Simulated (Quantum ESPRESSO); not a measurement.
# Band extrema and thermoelectric coefficients of SnO2, part 7 of 8

Aim: where do the bands of SnO2 have their extrema, how heavy are electrons and holes, and what Seebeck coefficient follows?

Quantum ESPRESSO 7.5; DFT PBEsol, scalar-relativistic, plane waves, GBRV ultrasoft pseudopotentials.

So far. Step 4 (Ground state): At this level the gap is 0.92 eV on the k-mesh of the self-consistent run, which can miss the band edges. Step 6 (Bands along a path): On this path the gap is indirect, 0.92 eV, with the valence top between X and M and the conduction bottom at Γ. The least direct gap is 0.99 eV. The relaxed cell has a = 5.100 Å (conventional setting).

## Step 9: Curvature at the band edges

Central differences along 13 directions give the curvature at each extremum. Two step lengths are used, which the caption names.

bands.in reads:

```
&CONTROL
  verbosity = 'high'
  calculation = 'bands'
  prefix      = 'x'
  outdir      = './tmp'
  pseudo_dir  = './pseudo'
/
&SYSTEM
  nbnd = 70
  ibrav       = 0
  nat         = 12
  ntyp        = 2
  ecutwfc     = 45.0
  ecutrho     = 270.0
  occupations = 'fixed'
/
&ELECTRONS
  diago_full_acc = .true.
  diago_thr_init = 1.0d-9
  conv_thr         = 1.0d-12
  mixing_beta      = 0.7
  electron_maxstep = 100
/
ATOMIC_SPECIES
 Sn    118.7100  Sn.upf
 O      15.9990  O.upf
CELL_PARAMETERS angstrom
     5.100342929    0.000000000    0.000000000
     0.000000000    5.100342929    0.000000000
     0.000000000    0.000000000    5.100342929
ATOMIC_POSITIONS crystal
 Sn     0.000000000   0.500000000   0.500000000
 Sn     0.500000000   0.500000000   0.000000000
 Sn     0.500000000   0.000000000   0.500000000
 Sn     0.000000000   0.000000000   0.000000000
 O      0.339738287   0.160261713   0.839738287
 O      0.160261713   0.839738287   0.339738287
 O      0.839738287   0.339738287   0.160261713
 O      0.660261713   0.660261713   0.660261713
 O      0.339738287   0.339738287   0.339738287
 O      0.160261713   0.660261713   0.839738287
 O      0.839738287   0.160261713   0.660261713
 O      0.660261713   0.839738287   0.160261713
K_POINTS crystal
 106
   0.000000000  0.000000000  0.000000000 1
   0.006493958  0.000000000  0.000000000 1
   0.000000000  0.006493958  0.000000000 1
   0.000000000  0.000000000  0.006493958 1
   0.004591922  0.004591922  0.000000000 1
   0.004591922 -0.004591922  0.000000000 1
   0.004591922  0.000000000  0.004591922 1
   0.004591922  0.000000000 -0.004591922 1
      [... 98 more points cut here ...]
```

Command:

```console
OMP_NUM_THREADS=1 mpirun -n 8 pw.x -nk 8 -in bands.in > bands.out
```

What it wrote:

```text
[banner, memory and clock lines left out]
Program PWSCF v.7.5

     Atomic positions and unit cell read from directory:
     ./tmp/x.save/

     Message from routine setup:
     using ibrav=0 with symmetry is DISCOURAGED, use correct ibrav instead

     G-vector sticks info

     bravais-lattice index     =            0
     lattice parameter (alat)  =       9.6383  a.u.
     unit-cell volume          =     895.3539 (a.u.)^3
     number of atoms/cell      =           12
     number of atomic types    =            2
     number of electrons       =       104.00
     number of Kohn-Sham states=           70
     kinetic-energy cutoff     =      45.0000  Ry
     charge density cutoff     =     270.0000  Ry
     Exchange-correlation= SLA  PW   PSX  PSC
                           (   1   4  10   8   0   0   0)

     celldm(1)=   9.638251  celldm(2)=   0.000000  celldm(3)=   0.000000
     celldm(4)=   0.000000  celldm(5)=   0.000000  celldm(6)=   0.000000

     crystal axes: (cart. coord. in units of alat)
               a(1) = (   1.000000   0.000000   0.000000 )
               a(2) = (   0.000000   1.000000   0.000000 )
               a(3) = (   0.000000   0.000000   1.000000 )

     reciprocal axes: (cart. coord. in units 2 pi/alat)
               b(1) = (  1.000000  0.000000  0.000000 )
               b(2) = (  0.000000  1.000000  0.000000 )
               b(3) = (  0.000000  0.000000  1.000000 )

     PseudoPot. # 1 for Sn read from file:
     ./pseudo/Sn.upf
     Pseudo is Ultrasoft + core correction, Zval = 14.0
     Using radial grid of  891 points,  6 beta functions with:
                l(1) =   0
                l(2) =   0
                l(3) =   1
                l(4) =   1
                l(5) =   2
                l(6) =   2
     Q(r) pseudized with  8 coefficients,  rinner =    1.350   1.350   1.350
                                                       1.350   1.350

     PseudoPot. # 2 for O  read from file:
     ./pseudo/O.upf
     Pseudo is Ultrasoft + core correction, Zval =  6.0
     Using radial grid of  737 points,  5 beta functions with:
                l(1) =   0
                l(2) =   0
                l(3) =   1
                l(4) =   1
                l(5) =   2
     Q(r) pseudized with  8 coefficients,  rinner =    0.900   0.900   0.900
                                                       0.900   0.900

     atomic species   valence    mass     pseudopotential
     Sn               14.00   118.71000     Sn( 1.00)
     O                 6.00    15.99900     O ( 1.00)

     24 Sym. Ops., with inversion, found (18 have fractional translation)

   Cartesian axes

     site n.     atom                  positions (alat units)
         1        Sn     tau(   1) = (   0.0000000   0.5000000   0.5000000  )
         2        Sn     tau(   2) = (   0.5000000   0.5000000   0.0000000  )
         3        Sn     tau(   3) = (   0.5000000   0.0000000   0.5000000  )
         4        Sn     tau(   4) = (   0.0000000   0.0000000   0.0000000  )
         5        O      tau(   5) = (   0.3397383   0.1602617   0.8397383  )
         6        O      tau(   6) = (   0.1602617   0.8397383   0.3397383  )
         7        O      tau(   7) = (   0.8397383   0.3397383   0.1602617  )
         8        O      tau(   8) = (   0.6602617   0.6602617   0.6602617  )
         9        O      tau(   9) = (   0.3397383   0.3397383   0.3397383  )
        10        O      tau(  10) = (   0.1602617   0.6602617   0.8397383  )
        11        O      tau(  11) = (   0.8397383   0.1602617   0.6602617  )
        12        O      tau(  12) = (   0.6602617   0.8397383   0.1602617  )

   Crystallographic axes

     site n.     atom                  positions (cryst. coord.)
         1        Sn     tau(   1) = (  0.0000000  0.5000000  0.5000000  )
         2        Sn     tau(   2) = (  0.5000000  0.5000000  0.0000000  )
         3        Sn     tau(   3) = (  0.5000000  0.0000000  0.5000000  )
         4        Sn     tau(   4) = (  0.0000000  0.0000000  0.0000000  )
         5        O      tau(   5) = (  0.3397383  0.1602617  0.8397383  )
         6        O      tau(   6) = (  0.1602617  0.8397383  0.3397383  )
         7        O      tau(   7) = (  0.8397383  0.3397383  0.1602617  )
         8        O      tau(   8) = (  0.6602617  0.6602617  0.6602617  )
         9        O      tau(   9) = (  0.3397383  0.3397383  0.3397383  )
        10        O      tau(  10) = (  0.1602617  0.6602617  0.8397383  )
        11        O      tau(  11) = (  0.8397383  0.1602617  0.6602617  )
        12        O      tau(  12) = (  0.6602617  0.8397383  0.1602617  )

     number of k points=   106
                       cart. coord. in units 2pi/alat
        k(    1) = (   0.0000000   0.0000000   0.0000000), wk =   0.0188679
        k(    2) = (   0.0064940   0.0000000   0.0000000), wk =   0.0188679
        k(    3) = (   0.0000000   0.0064940   0.0000000), wk =   0.0188679
        k(    4) = (   0.0000000   0.0000000   0.0064940), wk =   0.0188679
        k(    5) = (   0.0045919   0.0045919   0.0000000), wk =   0.0188679
        k(    6) = (   0.0045919  -0.0045919   0.0000000), wk =   0.0188679
        [...]

                       cryst. coord.
        k(    1) = (   0.0000000   0.0000000   0.0000000), wk =   0.0188679
        k(    2) = (   0.0064940   0.0000000   0.0000000), wk =   0.0188679
        k(    3) = (   0.0000000   0.0064940   0.0000000), wk =   0.0188679
        k(    4) = (   0.0000000   0.0000000   0.0064940), wk =   0.0188679
        k(    5) = (   0.0045919   0.0045919   0.0000000), wk =   0.0188679
        k(    6) = (   0.0045919  -0.0045919   0.0000000), wk =   0.0188679
        [...]

     Dense  grid:    67283 G-vectors     FFT dimensions: (  54,  54,  54)

     Smooth grid:    36377 G-vectors     FFT dimensions: (  48,  48,  48)

     Dynamical RAM for                 wfc:       4.87 MB

     Dynamical RAM for     wfc (w. buffer):       4.87 MB

     Dynamical RAM for           str. fact:       2.05 MB

     Dynamical RAM for           local pot:       0.00 MB

     Dynamical RAM for          nlocal pot:      12.26 MB

     Dynamical RAM for                qrad:       2.64 MB

     Dynamical RAM for          rho,v,vnew:       6.68 MB

     Dynamical RAM for           G-vectors:       4.13 MB

     Dynamical RAM for          h,s,v(r/c):       0.90 MB

     Dynamical RAM for          <psi|beta>:       0.19 MB

     Dynamical RAM for                 psi:       9.75 MB

     Dynamical RAM for                hpsi:       9.75 MB

     Dynamical RAM for                spsi:       9.75 MB

     Dynamical RAM for      wfcinit/wfcrot:       9.86 MB

     Dynamical RAM for           addusdens:      25.79 MB

     Check: negative core charge=   -0.000003

     The potential is recalculated from file :
     ./tmp/x.save/charge-density

     Starting wfcs are   68 randomized atomic wfcs +    2 random wfcs

     Band Structure Calculation
     Davidson diagonalization with overlap

     Computing kpt #:     1  of    14 on this pool

     Computing kpt #:     2  of    14 on this pool

     Computing kpt #:     3  of    14 on this pool

     Computing kpt #:     4  of    14 on this pool

     Computing kpt #:     5  of    14 on this pool

     Computing kpt #:     6  of    14 on this pool

     Computing kpt #:     7  of    14 on this pool

     Computing kpt #:     8  of    14 on this pool

     Computing kpt #:     9  of    14 on this pool

     Computing kpt #:    10  of    14 on this pool

     Computing kpt #:    11  of    14 on this pool

     Computing kpt #:    12  of    14 on this pool

     Computing kpt #:    13  of    14 on this pool

     Computing kpt #:    14  of    14 on this pool

     ethr =  1.00E-09,  avg # of iterations = 39.7

     End of band structure calculation

          k = 0.0000 0.0000 0.0000 (  4553 PWs)   bands (ev):

   -10.1538 -10.1538 -10.1538  -9.3482  -9.3482  -9.3482  -9.2863  -9.2863
    -9.2556  -9.2119  -9.2119  -9.2119  -9.1432  -9.1432  -9.1432  -9.0626
    -9.0626  -9.0626  -9.0614  -9.0614  -8.2162  -6.4695  -6.4695  -6.4695
    -5.3979  -4.5172  -4.5172  -4.5172   3.4349   3.4349   3.4349   5.2887
     5.2887   5.2887   5.6990   5.6990   8.0272   8.0272   8.0272   8.5012
     8.5012   8.5012   8.8444   9.5831   9.5831   9.5831   9.9533   9.9533
    10.3611  10.5931  10.5931  10.5931  11.5879  16.7879  16.7879  16.7879
    18.2336  18.2336  18.2336  19.3411  19.3411  19.3411  19.6601  22.2512
    22.2512  23.1609  23.1609  23.1609  23.6920  23.6920

          k = 0.0065 0.0000 0.0000 (  4565 PWs)   bands (ev):

   -10.1538 -10.1538 -10.1537  -9.3483  -9.3482  -9.3482  -9.2865  -9.2863
    -9.2556  -9.2121  -9.2120  -9.2119  -9.1434  -9.1432  -9.1432  -9.0628
    -9.0627  -9.0626  -9.0615  -9.0614  -8.2161  -6.4698  -6.4693  -6.4693
    -5.3979  -4.5174  -4.5174  -4.5173   3.4345   3.4347   3.4353   5.2887
     5.2888   5.2891   5.6989   5.6996   8.0267   8.0267   8.0275   8.5003
     8.5014   8.5016   8.8440   9.5832   9.5833   9.5836   9.9525   9.9532
    10.3612  10.5920  10.5931  10.5931  11.5897  16.7869  16.7872  16.7876
    18.2339  18.2341  18.2346  19.3409  19.3410  19.3415  19.6601  22.2503
    22.2512  23.1610  23.1610  23.1616  23.6912  23.6916

          k = 0.0000 0.0065 0.0000 (  4565 PWs)   bands (ev):

[...]
22.2512  23.1610  23.1610  23.1616  23.6912  23.6916

          k = 0.0000 0.0000 0.0065 (  4565 PWs)   bands (ev):

[...]
22.2512  23.1610  23.1610  23.1616  23.6912  23.6916

     [... levels at further points cut ...]
          k = 0.0375 0.0947 0.3454 (  4573 PWs)   bands (ev):

   -10.0402  -9.9883  -9.9627  -9.5875  -9.5467  -9.4725  -9.3347  -9.3093
    -9.2375  -9.2127  -9.2090  -9.1954  -9.1628  -9.1593  -9.1430  -9.1052
    -9.0896  -9.0847  -9.0746  -9.0713  -7.8438  -7.0366  -6.0441  -5.8512
    -5.4340  -4.9697  -4.7442  -4.6159   3.0202   3.1112   4.3429   5.4130
     5.5768   5.6901   6.2149   6.8039   6.8445   7.4085   7.4710   8.4646
     8.5327   8.7049   8.9136   9.1714   9.3157   9.5349   9.7640   9.9063
    10.0496  10.3829  10.5987  10.6664  13.7409  15.6068  15.7951  16.1528
    18.3280  18.7037  19.1454  19.4867  19.7552  20.0753  20.3686  21.0812
    22.4795  22.7556  22.7644  23.1709  23.6979  23.8482

     XML data file, pseudopotentials, collected wavefunctions
```

Run time: 77 s. Hardware: 8 MPI ranks of Arm Neoverse V2, shared host; peak memory 0.11 GiB; 10 min of CPU time.

Numbers from this step:

- gap: 0.9108 eV
- least direct gap at the extrema: 0.9948 eV

Principal masses from central differences at 0.008 and 0.03 1/Å; none where several bands meet, where no mass tensor could be fitted or where the gap at the point is too small for a parabola; 0.04 and 0.08 1/Å away from Γ, extrapolated to zero step, since the plane-wave count jumps with k. Band extrema:

```
      band          point  k1      k2      k3  valleys in the zone  degeneracy  E - E_VBM (eV)  direct gap there (eV)  m1 (m_e)  m2 (m_e)  m3 (m_e)  DOS mass of one valley (m_e)  conductivity mass (m_e)  non-parabolicity (1/eV)
conduction              Γ   0       0       0                    1           1          0.9108                 0.9948     0.136     0.136     0.136                         0.136                    0.136                        -
   valence  (0,0.13,0.38)   0  0.1322  0.3829                   12           1               0                   3.39      1.56      1.76      8.06                           2.8                     2.25                        -
```

Cartesian directions of the cell. Directional masses, by row:

```
      band          point  branch from the edge  offset from the edge (eV)  m along 100 (m_e)  m along 010 (m_e)  m along 001 (m_e)  m along 110 (m_e)  m along 101 (m_e)  m along 011 (m_e)  m along 111 (m_e)
conduction              Γ                     1                          0              0.136              0.136              0.136              0.136              0.136              0.136              0.136
   valence  (0,0.13,0.38)                     1                          0               1.55               1.76               7.96               1.65               2.61               2.68               2.16
   valence  (0,0.13,0.38)                     2                     0.0497                  1               2.49               5.45               1.43               1.69               2.96               1.79
```

The refined gap is 0.911 eV, 6 meV under the value on the ground-state mesh, which misses an extremum.

[end of part 7 of 8]

[Launcher and loader lines and one remark on files are left out of these logs.]

[Logs are printed without paths, hosts, clocks, repeated set-up lines and the standing remarks that a program may print on its own settings, such as how far it seeks lower states.]

[Hosts, paths, dates, database ids (printed as entryN), source tags and the programs' standing remarks are cut or masked in the printed files.]
